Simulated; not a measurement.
# V_Mg (−2) in a 72-atom cell of MgF2 (P4_2/mnm)

Aim: the structure, spin and electronic states of V_Mg in MgF2 (P4_2/mnm) with charge −2. The model is a cell of 72 host atoms with 1 Mg taken out.

Program: an electronic-structure code. Level of theory: plane-wave PAW DFT, PBEsol and r2SCAN; relaxation and single points of a defect supercell at fixed charge in a uniform background. Results are calculated unless marked as measured.

### 1. The structure

The cell holds 71 atoms: 23 Mg and 48 F. Cell: a = 9.279 Å, b = 9.279 Å, c = 9.191 Å, α = 90.0°, β = 90.0°, γ = 90.0°. It derives from MgF2 (space group P4_2/mnm). Nearest the centre at fractional (0.500, 0.500, 0.667): F15 at 1.99 Å, F70 at 1.99 Å, F48 at 2.00 Å, F28 at 2.00 Å, F54 at 2.00 Å, F34 at 2.00 Å, Mg62 at 3.06 Å, Mg56 at 3.06 Å. The cell carries charge −2.

Screening for the image-charge correction: ε∞ = (2.03, 2.03, 2.06), ε0 = (5.73, 5.73, 4.84), from a response run on this crystal (DFPT, PBEsol) at that run's own cell.

The cell's shortest repeat is 9.2 Å.

### 2. Geometry, PBEsol

Random displacements of about 0.05 Å break the site symmetry at the start, so that the relaxation can reach a distorted minimum if there is one. Forces are taken at one point at (¼, ¼, ¼). The cell holds 2 electrons more than the neutral one, with a uniform background that keeps it neutral on the whole.

Input file qm2.relax/input.yaml:

```yaml
crystal:
  lattice:
    - [9.27873723, 0.0, 0.0]
    - [0.0, 9.27873723, 0.0]
    - [0.0, 0.0, 9.19092355]
  atoms:
    - { symbol: Mg, position: [0.25, 0.25, 0.16666667] }
    - { symbol: Mg, position: [0.0, 0.0, 0.0] }
    - { symbol: F, position: [0.34826869, 0.34826869, 0.0] }
    - { symbol: F, position: [0.40173131, 0.09826869, 0.16666667] }
    - { symbol: F, position: [0.15173131, 0.15173131, 0.0] }
    - { symbol: F, position: [0.09826869, 0.40173131, 0.16666667] }
    - { symbol: Mg, position: [0.25, 0.25, 0.5] }
    - { symbol: Mg, position: [0.0, 0.0, 0.33333333] }
    - { symbol: F, position: [0.34826869, 0.34826869, 0.33333333] }
    - { symbol: F, position: [0.40173131, 0.09826869, 0.5] }
    - { symbol: F, position: [0.15173131, 0.15173131, 0.33333333] }
    - { symbol: F, position: [0.09826869, 0.40173131, 0.5] }
    - { symbol: Mg, position: [0.25, 0.25, 0.83333333] }
    - { symbol: Mg, position: [0.0, 0.0, 0.66666667] }
    - { symbol: F, position: [0.34826869, 0.34826869, 0.66666667] }
    - { symbol: F, position: [0.40173131, 0.09826869, 0.83333333] }
    - { symbol: F, position: [0.15173131, 0.15173131, 0.66666667] }
    - { symbol: F, position: [0.09826869, 0.40173131, 0.83333333] }
    - { symbol: Mg, position: [0.25, 0.75, 0.16666667] }
    - { symbol: Mg, position: [0.0, 0.5, 0.0] }
    - { symbol: F, position: [0.34826869, 0.84826869, 0.0] }
    - { symbol: F, position: [0.40173131, 0.59826869, 0.16666667] }
    - { symbol: F, position: [0.15173131, 0.65173131, 0.0] }
    - { symbol: F, position: [0.09826869, 0.90173131, 0.16666667] }
    - { symbol: Mg, position: [0.25, 0.75, 0.5] }
    - { symbol: Mg, position: [0.0, 0.5, 0.33333333] }
    - { symbol: F, position: [0.34826869, 0.84826869, 0.33333333] }
    - { symbol: F, position: [0.40173131, 0.59826869, 0.5] }
    - { symbol: F, position: [0.15173131, 0.65173131, 0.33333333] }
    - { symbol: F, position: [0.09826869, 0.90173131, 0.5] }
    - { symbol: Mg, position: [0.25, 0.75, 0.83333333] }
    - { symbol: Mg, position: [0.0, 0.5, 0.66666667] }
    - { symbol: F, position: [0.34826869, 0.84826869, 0.66666667] }
    - { symbol: F, position: [0.40173131, 0.59826869, 0.83333333] }
    - { symbol: F, position: [0.15173131, 0.65173131, 0.66666667] }
    - { symbol: F, position: [0.09826869, 0.90173131, 0.83333333] }
    - { symbol: Mg, position: [0.75, 0.25, 0.16666667] }
    - { symbol: Mg, position: [0.5, 0.0, 0.0] }
    - { symbol: F, position: [0.84826869, 0.34826869, 0.0] }
    - { symbol: F, position: [0.90173131, 0.09826869, 0.16666667] }
    - { symbol: F, position: [0.65173131, 0.15173131, 0.0] }
    - { symbol: F, position: [0.59826869, 0.40173131, 0.16666667] }
    - { symbol: Mg, position: [0.75, 0.25, 0.5] }
    - { symbol: Mg, position: [0.5, 0.0, 0.33333333] }
    - { symbol: F, position: [0.84826869, 0.34826869, 0.33333333] }
    - { symbol: F, position: [0.90173131, 0.09826869, 0.5] }
    - { symbol: F, position: [0.65173131, 0.15173131, 0.33333333] }
    - { symbol: F, position: [0.59826869, 0.40173131, 0.5] }
    - { symbol: Mg, position: [0.75, 0.25, 0.83333333] }
    - { symbol: Mg, position: [0.5, 0.0, 0.66666667] }
    - { symbol: F, position: [0.84826869, 0.34826869, 0.66666667] }
    - { symbol: F, position: [0.90173131, 0.09826869, 0.83333333] }
    - { symbol: F, position: [0.65173131, 0.15173131, 0.66666667] }
    - { symbol: F, position: [0.59826869, 0.40173131, 0.83333333] }
    - { symbol: Mg, position: [0.75, 0.75, 0.16666667] }
    - { symbol: Mg, position: [0.5, 0.5, 0.0] }
    - { symbol: F, position: [0.84826869, 0.84826869, 0.0] }
    - { symbol: F, position: [0.90173131, 0.59826869, 0.16666667] }
    - { symbol: F, position: [0.65173131, 0.65173131, 0.0] }
    - { symbol: F, position: [0.59826869, 0.90173131, 0.16666667] }
    - { symbol: Mg, position: [0.75, 0.75, 0.5] }
    - { symbol: Mg, position: [0.5, 0.5, 0.33333333] }
    - { symbol: F, position: [0.84826869, 0.84826869, 0.33333333] }
    - { symbol: F, position: [0.90173131, 0.59826869, 0.5] }
    - { symbol: F, position: [0.65173131, 0.65173131, 0.33333333] }
    - { symbol: F, position: [0.59826869, 0.90173131, 0.5] }
    - { symbol: Mg, position: [0.75, 0.75, 0.83333333] }
    - { symbol: F, position: [0.84826869, 0.84826869, 0.66666667] }
    - { symbol: F, position: [0.90173131, 0.59826869, 0.83333333] }
    - { symbol: F, position: [0.65173131, 0.65173131, 0.66666667] }
    - { symbol: F, position: [0.59826869, 0.90173131, 0.83333333] }
  host:
    repeats: [2, 2, 3]
    atoms:
      - { symbol: Mg, position: [0.5, 0.5, 0.5] }
      - { symbol: Mg, position: [0.0, 0.0, 0.0] }
      - { symbol: F, position: [0.69653738, 0.69653738, 0.0] }
      - { symbol: F, position: [0.80346262, 0.19653738, 0.5] }
      - { symbol: F, position: [0.30346262, 0.30346262, 0.0] }
      - { symbol: F, position: [0.19653738, 0.80346262, 0.5] }
total_charge: -2
basis:
  ecutwfc: 420
  xc_grid: 2
hamiltonian:
  xc: pbesol
  pseudopotentials: { kind: paw, paw: { folder: soft_1 }, xc_functional: pbe }
kpoints:
  mp_grid: { grid: [1, 1, 1], shift: [0.25, 0.25, 0.25] }
scf:
  occupations: { method: fixed }
  max_iter: 80
output:
  forces: true
  charged_corrections:
    epsilon: [2.03, 2.03, 2.06]
    static_epsilon: [5.73, 5.73, 4.84]
    defect_position: [0.5, 0.5, 0.666667]
relax:
  f_tol: 0.02
  max_steps: 80
  random_displacement: { amplitude: 0.05, seed: 6143 }
checkpoint:
  write: "../qm2.relax.run"
  compress: false
  write_wavefunctions: true
  write_every: 100000
```

Launch:

```
> dft run input.yaml --threads 4 --pin off --max-ram 15073MiB --backend cpu --events-out ev --progress --plain --runs-dir out
```

Numbers of over 12 decimals in the logs are rounded to 6 here.

The log of the run:

```text
[... repeated set-up lines and file paths are left out, and long positions are rounded to six places ...]
Engine: dft, aarch64-unknown-linux-gnu
Pseudopotentials: kind: paw
Pseudopotential: Mg, paw, valence charge 10, recommended cutoff 420 eV (normal), soft_1/Mg.paw
Pseudopotential: F, paw, valence charge 7, recommended cutoff 420 eV (normal), soft_1/F.paw
Functional definition: PBEsol
  exchange = pbesol_x
  correlation = pbesol_c
Crystal: 71 atoms, lattice volume = 791.292 Å³
Basis set: ecut = 420 eV, 15483 PW (Γ), exchange–correlation on 128×128×128 points (8 copies of the dense FFT grid, shifted against one another)
Bands: 355, of which v1, the nominal top of the filled ones, is band 284 counted from 1 (283 counted from 0)
Symmetry: 1 space group operations
k-points: 1
Non-local potential: Mg, projectors of the file, l = 0: 3, l = 1: 2, l = 2: 1
Non-local potential: F, projectors of the file, l = 0: 2, l = 1: 2, l = 2: 1
PAW form: soft (Blöchl's): semilocal exchange-correlation on the pseudo side does not see the compensation charge
PAW frozen core: Mg, regenerated for the run's functional, and the local potential with it (the file was generated under x = pbe(κ = 0.804, μ = 0.219515), c = pbe(β = 0.066725))
PAW frozen core: F, regenerated for the run's functional, and the local potential with it (the file was generated under x = pbe(κ = 0.804, μ = 0.219515), c = pbe(β = 0.066725))
PAW one-centre angular grid: Mg, 110 points (default); XC on 64 Gauss nodes
PAW one-centre angular grid: F, 110 points (default); XC on 64 Gauss nodes
Initial density: superposition of atomic densities (chi_scale 0.1, normalization cell, long waves kept (reshape's long-wave potential 0.65 eV rms))
Initial wavefunctions: pseudopotential atomic-orbital guess
Functional: x = pbesol(κ = 0.804, μ = 0.123457), c = pbesol(β = 0.046)
SCF iter   1: F=—  HF=-82522.542947 eV  |F-HF|=—  |Δ(HF+E_count)|=         —  Δρ=1.15e-1  dr2=6.96e1  ethr=3.10e-3  ⟨swp⟩=5.0  Hψ=1053  notcnv=0  defer=68
preconditioner: auto → Resta (q_TF=auto, 2.582 Å⁻¹)  ε∞=3.0  [insulator: Δε(μ)=3.879 eV  Ē_g=18.167 eV  n_scr=250 (ndim 8)  ℏωp=25.9 eV  f_vac=0.011  ε∞_Penn≈3.0]
SCF iter   2: F=—  HF=-82501.907865 eV  |F-HF|=—  |Δ(HF+E_count)|=    2.06e1  Δρ=4.49e-2  dr2=1.37e1  ethr=3.10e-3  ⟨swp⟩=3.0  Hψ=646  notcnv=0  defer=68
SCF iter   3: F=—  HF=-82499.544520 eV  |F-HF|=—  |Δ(HF+E_count)|=    2.36e0  Δρ=1.86e-2  dr2=3.03e0  ethr=2.42e-3  ⟨swp⟩=3.0  Hψ=576  notcnv=0  defer=67
SCF iter   4: F=—  HF=-82498.889983 eV  |F-HF|=—  |Δ(HF+E_count)|=   6.55e-1  Δρ=4.12e-3  dr2=1.55e-1  ethr=5.33e-4  ⟨swp⟩=3.0  Hψ=661  notcnv=0  defer=67
SCF iter   5: F=—  HF=-82498.890431 eV  |F-HF|=—  |Δ(HF+E_count)|=   4.48e-4  Δρ=2.26e-3  dr2=2.51e-2  ethr=2.74e-5  ⟨swp⟩=3.0  Hψ=441  notcnv=0  defer=69
SCF iter   6: F=—  HF=-82498.893632 eV  |F-HF|=—  |Δ(HF+E_count)|=   3.20e-3  Δρ=9.34e-4  dr2=4.49e-3  ethr=4.42e-6  ⟨swp⟩=2.0  Hψ=531  notcnv=0  defer=69
SCF iter   7: F=—  HF=-82498.897307 eV  |F-HF|=—  |Δ(HF+E_count)|=   3.67e-3  Δρ=1.83e-4  dr2=2.42e-4  ethr=7.90e-7  ⟨swp⟩=2.0  Hψ=440  notcnv=0  defer=69
SCF iter   8: F=—  HF=-82498.897554 eV  |F-HF|=—  |Δ(HF+E_count)|=   2.48e-4  Δρ=8.86e-5  dr2=3.50e-5  ethr=4.27e-8  ⟨swp⟩=2.0  Hψ=486  notcnv=0  defer=69
SCF iter   9: F=-82498.897553 eV  HF=-82498.897552 eV  |F-HF|=1.44e-6  |Δ(HF+E_count)|=   2.60e-6  Δρ=1.23e-5  dr2=9.56e-7  ethr=1.76e-9  ⟨swp⟩=4.0  Hψ=1116  notcnv=0
SCF 1 converged in 9 iterations: F = -82498.897553 eV  dr2 = 9.56e-7
  greatest PAW one-centre occupation: 1.000 electrons in one spin orbital (limit 2), on the Mg atom at site 31 (counted from 0), in its partial waves of l = 0
relax step   1: F+E_penalty+E_count = -82498.89755321 eV  Δ(F+E_penalty+E_count) = +0.000e0 eV  max|allowed force component| = 2.216e0 eV/Å  Δτ_max = 0.0000 Å  (9 SCF iters, dr2 threshold 1.00e-5 eV, accepted)
[... the SCF cycles and remarks between the steps are left out from here to the last step ...]
relax step   2: F+E_penalty+E_count = -82500.35579213 eV  Δ(F+E_penalty+E_count) = -1.458e0 eV  max|allowed force component| = 1.506e0 eV/Å  Δτ_max = 0.1426 Å  (5 SCF iters, dr2 threshold 1.00e-4 eV, accepted)
relax step   3: F+E_penalty+E_count = -82501.08648924 eV  Δ(F+E_penalty+E_count) = -7.307e-1 eV  max|allowed force component| = 7.271e-2 eV/Å  Δτ_max = 0.1317 Å  (6 SCF iters, dr2 threshold 1.00e-4 eV, accepted)
SCF iter   1: F=—  HF=-82501.087670 eV  |F-HF|=—  |Δ(HF+E_count)|=         —  Δρ=8.51e-4  dr2=2.20e-3  ethr=4.99e-6  ⟨swp⟩=5.0  Hψ=638  notcnv=0  defer=69
SCF iter   2: F=—  HF=-82501.087403 eV  |F-HF|=—  |Δ(HF+E_count)|=   2.67e-4  Δρ=4.33e-4  dr2=6.05e-4  ethr=3.88e-7  ⟨swp⟩=3.0  Hψ=527  notcnv=0  defer=69
SCF iter   3: F=—  HF=-82501.087378 eV  |F-HF|=—  |Δ(HF+E_count)|=   2.51e-5  Δρ=1.04e-4  dr2=4.48e-5  ethr=1.06e-7  ⟨swp⟩=2.0  Hψ=543  notcnv=0  defer=67
SCF iter   4: F=—  HF=-82501.088791 eV  |F-HF|=—  |Δ(HF+E_count)|=   1.41e-3  Δρ=2.20e-5  dr2=2.48e-6  ethr=7.89e-9  ⟨swp⟩=3.0  Hψ=447  notcnv=0  defer=67
SCF iter   5: F=—  HF=-82501.088792 eV  |F-HF|=—  |Δ(HF+E_count)|=   6.63e-7  Δρ=5.23e-6  dr2=1.97e-7  ethr=4.37e-10  ⟨swp⟩=2.0  Hψ=541  notcnv=0  defer=67
SCF iter   6: F=-82501.088792 eV  HF=-82501.088792 eV  |F-HF|=2.02e-8  |Δ(HF+E_count)|=   8.72e-8  Δρ=2.70e-6  dr2=3.43e-8  ethr=1.76e-11  ⟨swp⟩=4.0  Hψ=1123  notcnv=0
SCF 4 converged in 6 iterations: F = -82501.088792 eV  dr2 = 3.43e-8
relax step   4: F+E_penalty+E_count = -82501.08879171 eV  Δ(F+E_penalty+E_count) = -2.302e-3 eV  max|allowed force component| = 4.469e-3 eV/Å  Δτ_max = 0.0141 Å  (6 SCF iters, accepted)
NSCF: frozen V_eff on 1 k-points
the band table was solved once a step of the walk had ended and its energy, with any forces and stress, was formed, with the checks that follow a solve (1507 applications of the Hamiltonian). They found nothing against the state; [...]
SCF converged after 6 iterations
Free energy (F): -82501.088792 eV
Harris-Foulkes:  -82501.088792 eV  (|F-HF|=2.02e-8)
Internal energy: -82501.088792 eV  (E = F + TS)
E sigma→0 (E₀):  -82501.088792 eV
Fermi energy:    2.630508 eV
--- Per-component energies (eV) ---
  E_band       = -9699.286663
  E_kinetic    = 11198.803180
  E_local      = -66228.036232  (includes V_loc(G=0)·N_el)
  E_nonlocal   = 8697.859888
  E_hartree    = 23323.673777
  E_xc         = -4296.488954
  E_vxc        = -5549.613995  (∫ρ·V_xc dr)
  E_paw        = -16184.372559  (= ΣΔE_a)
  E_vpaw       = -4465.695990  (= ΣTr[D̂ρ^β])
  E_aug_tail   = 0.030398  (compensation charges beyond the density's cutoff)
  E_ewald      = -39015.949371
  E_core_change = 3.391081  (= ΣΔE_core)
  E_smearing   = -0.000000  (= −TS)
  E_closure    = 0.000000  (closes the sum)
  E_deformation_potential = -25.050840  (in the stress; not in F)
  Σ components = -82501.088792   (vs F -82501.088792, Δ=0.00e0)
--- Forces (eV/Å), atoms counted from 1 ---
  atom   1  Mg     0.00061219     0.00093525     0.00057171
  atom   2  Mg    -0.00080033    -0.00005032    -0.00074515
  [... 12 atoms left out ...]
  atom  15  F      0.00279480     0.00247181    -0.00066644
  [... 12 atoms left out ...]
  atom  28  F     -0.00016132     0.00245646    -0.00098459
  [... 4 atoms left out ...]
  atom  33  F      0.00006450    -0.00023274    -0.00070046
  atom  34  F     -0.00137402     0.00077043    -0.00019517
  atom  35  F      0.00038132    -0.00052423     0.00086735
  [... 12 atoms left out ...]
  atom  48  F      0.00114105    -0.00211268    -0.00139301
  [... 5 atoms left out ...]
  atom  54  F      0.00184367    -0.00198217     0.00147597
  [... 1 atom left out ...]
  atom  56  Mg     0.00065531     0.00016526    -0.00252009
  [... 5 atoms left out ...]
  atom  62  Mg    -0.00068360    -0.00138016     0.00201972
  [... 7 atoms left out ...]
  atom  70  F     -0.00216306    -0.00446840     0.00000571
  [... 1 atom left out ...]
  max |Σ_I F_I| component: 1.41e-5 eV/Å
--- Charged-cell corrections in eV (Makov–Payne, q = -2.000 e, ε = [5.730, 5.730, 4.840]) ---
  F (periodic)     = -82501.088792  (uncorrected; the corrections below are reported, never added to it)
  E_corr1          = +1.627891  (monopole, q²α_M/2ε̄L, of the cell on which ε is isotropic)
  F Makov-Payne    = -82499.460901  (F + E_corr1; no measured alignment; for a localised charge, not one spread in a band: unchecked)
  no potential alignment in this run, which stands beside a crystal: run the host's input off dft write-host-input, and read the two finished runs by dft place-levels (neither reads a slab, a wire or a sheet, whose cell leaves a vacuum)
--- Band table (eV) ---
  k-point 0: bands = ["-68.8773", "-68.8762", "-68.8291", "-68.8289", [... 347 left out ...] "17.5393", "17.6038", "17.6132", "17.6291"]
--- Relaxed structure (4 steps of the walk, 4 accepted, 0 SCFs on fresh bases) ---
  F+E_penalty+E_count = -82501.08879171 eV   max|allowed force component| = 4.469e-3 eV/Å
  atoms:
    - { symbol: Mg, position: [0.249591, 0.249903, 0.167381] }
    - { symbol: Mg, position: [-0.000368, -7.605684160831482e-5, 0.000364] }
    [... 12 atoms left out ...]
    - { symbol: F, position: [0.341090, 0.341413, 0.667417] }
    [... 12 atoms left out ...]
    - { symbol: F, position: [0.390793, 0.608503, 0.476376] }
    [... 4 atoms left out ...]
    - { symbol: F, position: [0.343295, 0.854140, 0.667373] }
    - { symbol: F, position: [0.390905, 0.608640, 0.858465] }
    - { symbol: F, position: [0.145335, 0.656267, 0.667355] }
    [... 12 atoms left out ...]
    - { symbol: F, position: [0.608393, 0.391296, 0.476402] }
    [... 5 atoms left out ...]
    - { symbol: F, position: [0.608335, 0.391269, 0.858379] }
    [... 1 atom left out ...]
    - { symbol: Mg, position: [0.499621, 0.499916, -0.007004] }
    [... 5 atoms left out ...]
    - { symbol: Mg, position: [0.499650, 0.499948, 0.341819] }
    [... 7 atoms left out ...]
    - { symbol: F, position: [0.658054, 0.658588, 0.667373] }
    [... 1 atom left out ...]
```

Wall time 58 s (4 threads of Arm Neoverse V1, shared host); peak memory 1.8 GiB; 3.7 min of CPU time.

The steps of the relaxation:

```csv
step,energy less that of the first step (eV),largest force component (eV/Å)
1,0.0000,2.2161
2,-1.4582,1.5060
3,-2.1889,0.0727
4,-2.1912,0.0045
```

The atoms that moved most (Å, from the sites as typed, ahead of the random displacement, the mean shift of all atoms taken out):

```csv
atom,dx,dy,dz,length
F34,-0.097,0.097,0.224,0.263
F28,-0.098,0.096,-0.224,0.262
F48,0.098,-0.096,-0.223,0.262
F54,0.097,-0.096,0.224,0.262
F29,-0.083,0.059,-0.032,0.107
F45,0.083,-0.059,-0.031,0.107
F39,0.083,-0.059,0.031,0.107
F23,-0.083,0.059,0.031,0.107
```

The largest force component ends at 0.0045 eV/Å, within the tolerance of 0.02 eV/Å. The energy fell by 2.19 eV, counted from the randomly displaced start.

The atoms nearest to the centre after the run:

```csv
atom,distance (Å)
F70,2.078
F15,2.083
F48,2.255
F28,2.258
F54,2.266
F34,2.269
Mg62,2.986
Mg56,2.999
```

(Continued in part 2 of 2.)

[Logs are printed without paths, hosts, clocks, repeated set-up lines and the standing remarks that a program may print on its own settings, such as how far it seeks lower states.]

[Hosts, paths, dates, database ids (printed as entryN), source tags and the programs' standing remarks are cut or masked in the printed files.]

[A defect's name tells the site on which it was built; relaxed atoms can leave that site.]

[For some hosts the program warned that the k-mesh of the response run may be too coarse for force constants and the static dielectric constant; such warnings are not shown here.]
